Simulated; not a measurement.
Entries from a set of simulations; values are calculated unless marked as measured.

```cif
data_al
_symmetry_space_group_name_H-M 'Fm-3m'
_symmetry_Int_Tables_number 225
_cell_length_a 4.0137
_cell_length_b 4.0137
_cell_length_c 4.0137
_cell_angle_alpha 90.000
_cell_angle_beta 90.000
_cell_angle_gamma 90.000
_cell_volume 64.66
loop_
_atom_site_label
_atom_site_type_symbol
_atom_site_symmetry_multiplicity
_atom_site_Wyckoff_symbol
_atom_site_fract_x
_atom_site_fract_y
_atom_site_fract_z
_atom_site_occupancy
Al1 Al 4 a 0.00000 0.00000 0.00000 1
_calc_subject 'Lattice dynamics of Al (Fm-3m, 1 atom in the cell)'
_calc_method 'DFT PBEsol, scalar-relativistic, plane waves, PAW'
_calc_program 'unnamed code'
_calc_settings_of_one_run 'cutoff 420 eV, 24×24×24 k-mesh, 4×4×4 q-mesh, Methfessel-Paxton occupations, smearing width 0.2 eV'
_calc_cost '3 runs, 99 s in all on 4 threads of Arm Neoverse V1, shared host (the runs of this entry)'
_calc_notes 'The program’s warnings: eigensolver not converged. With no gap, or one that is small against the smearing, the frequencies hang on the k mesh and the smearing, most of all near Kohn anomalies. A phonon run warned that its eigensolver left some bands unconverged in a pass. These are harmonic frequencies at zero temperature: anharmonic shifts, linewidths and thermal expansion are left out.'
_calc_space_group_after_relaxation_within_0p01_a 'Fm-3m'
_calc_volume_per_atom '16.2 Å³'
_calc_electronic_character 'no gap on this mesh'
_calc_lowest_mode_on_the_q_mesh_acoustic_modes_at_gamma_apart '114 cm⁻¹'
_calc_highest_frequency_on_the_path_or_at_a_solved_wavevector '328 cm⁻¹'
_calc_zero_point_energy_per_atom '39.7 meV'
_calc_heat_capacity_at_300_k '22.7 J/(mol atoms K)'
_calc_vibrational_entropy_at_300_k '26.8 J/(mol atoms K)'
_calc_debye_temperature_second_moment '413 K'
_calc_imaginary_modes_on_the_4x4x4_q_mesh 'none'
```

[Logs are printed without paths, hosts, clocks, repeated set-up lines and the standing remarks that a program may print on its own settings, such as how far it seeks lower states.]

[Hosts, paths, dates, database ids (printed as entryN), source tags and the programs' standing remarks are cut or masked in the printed files.]
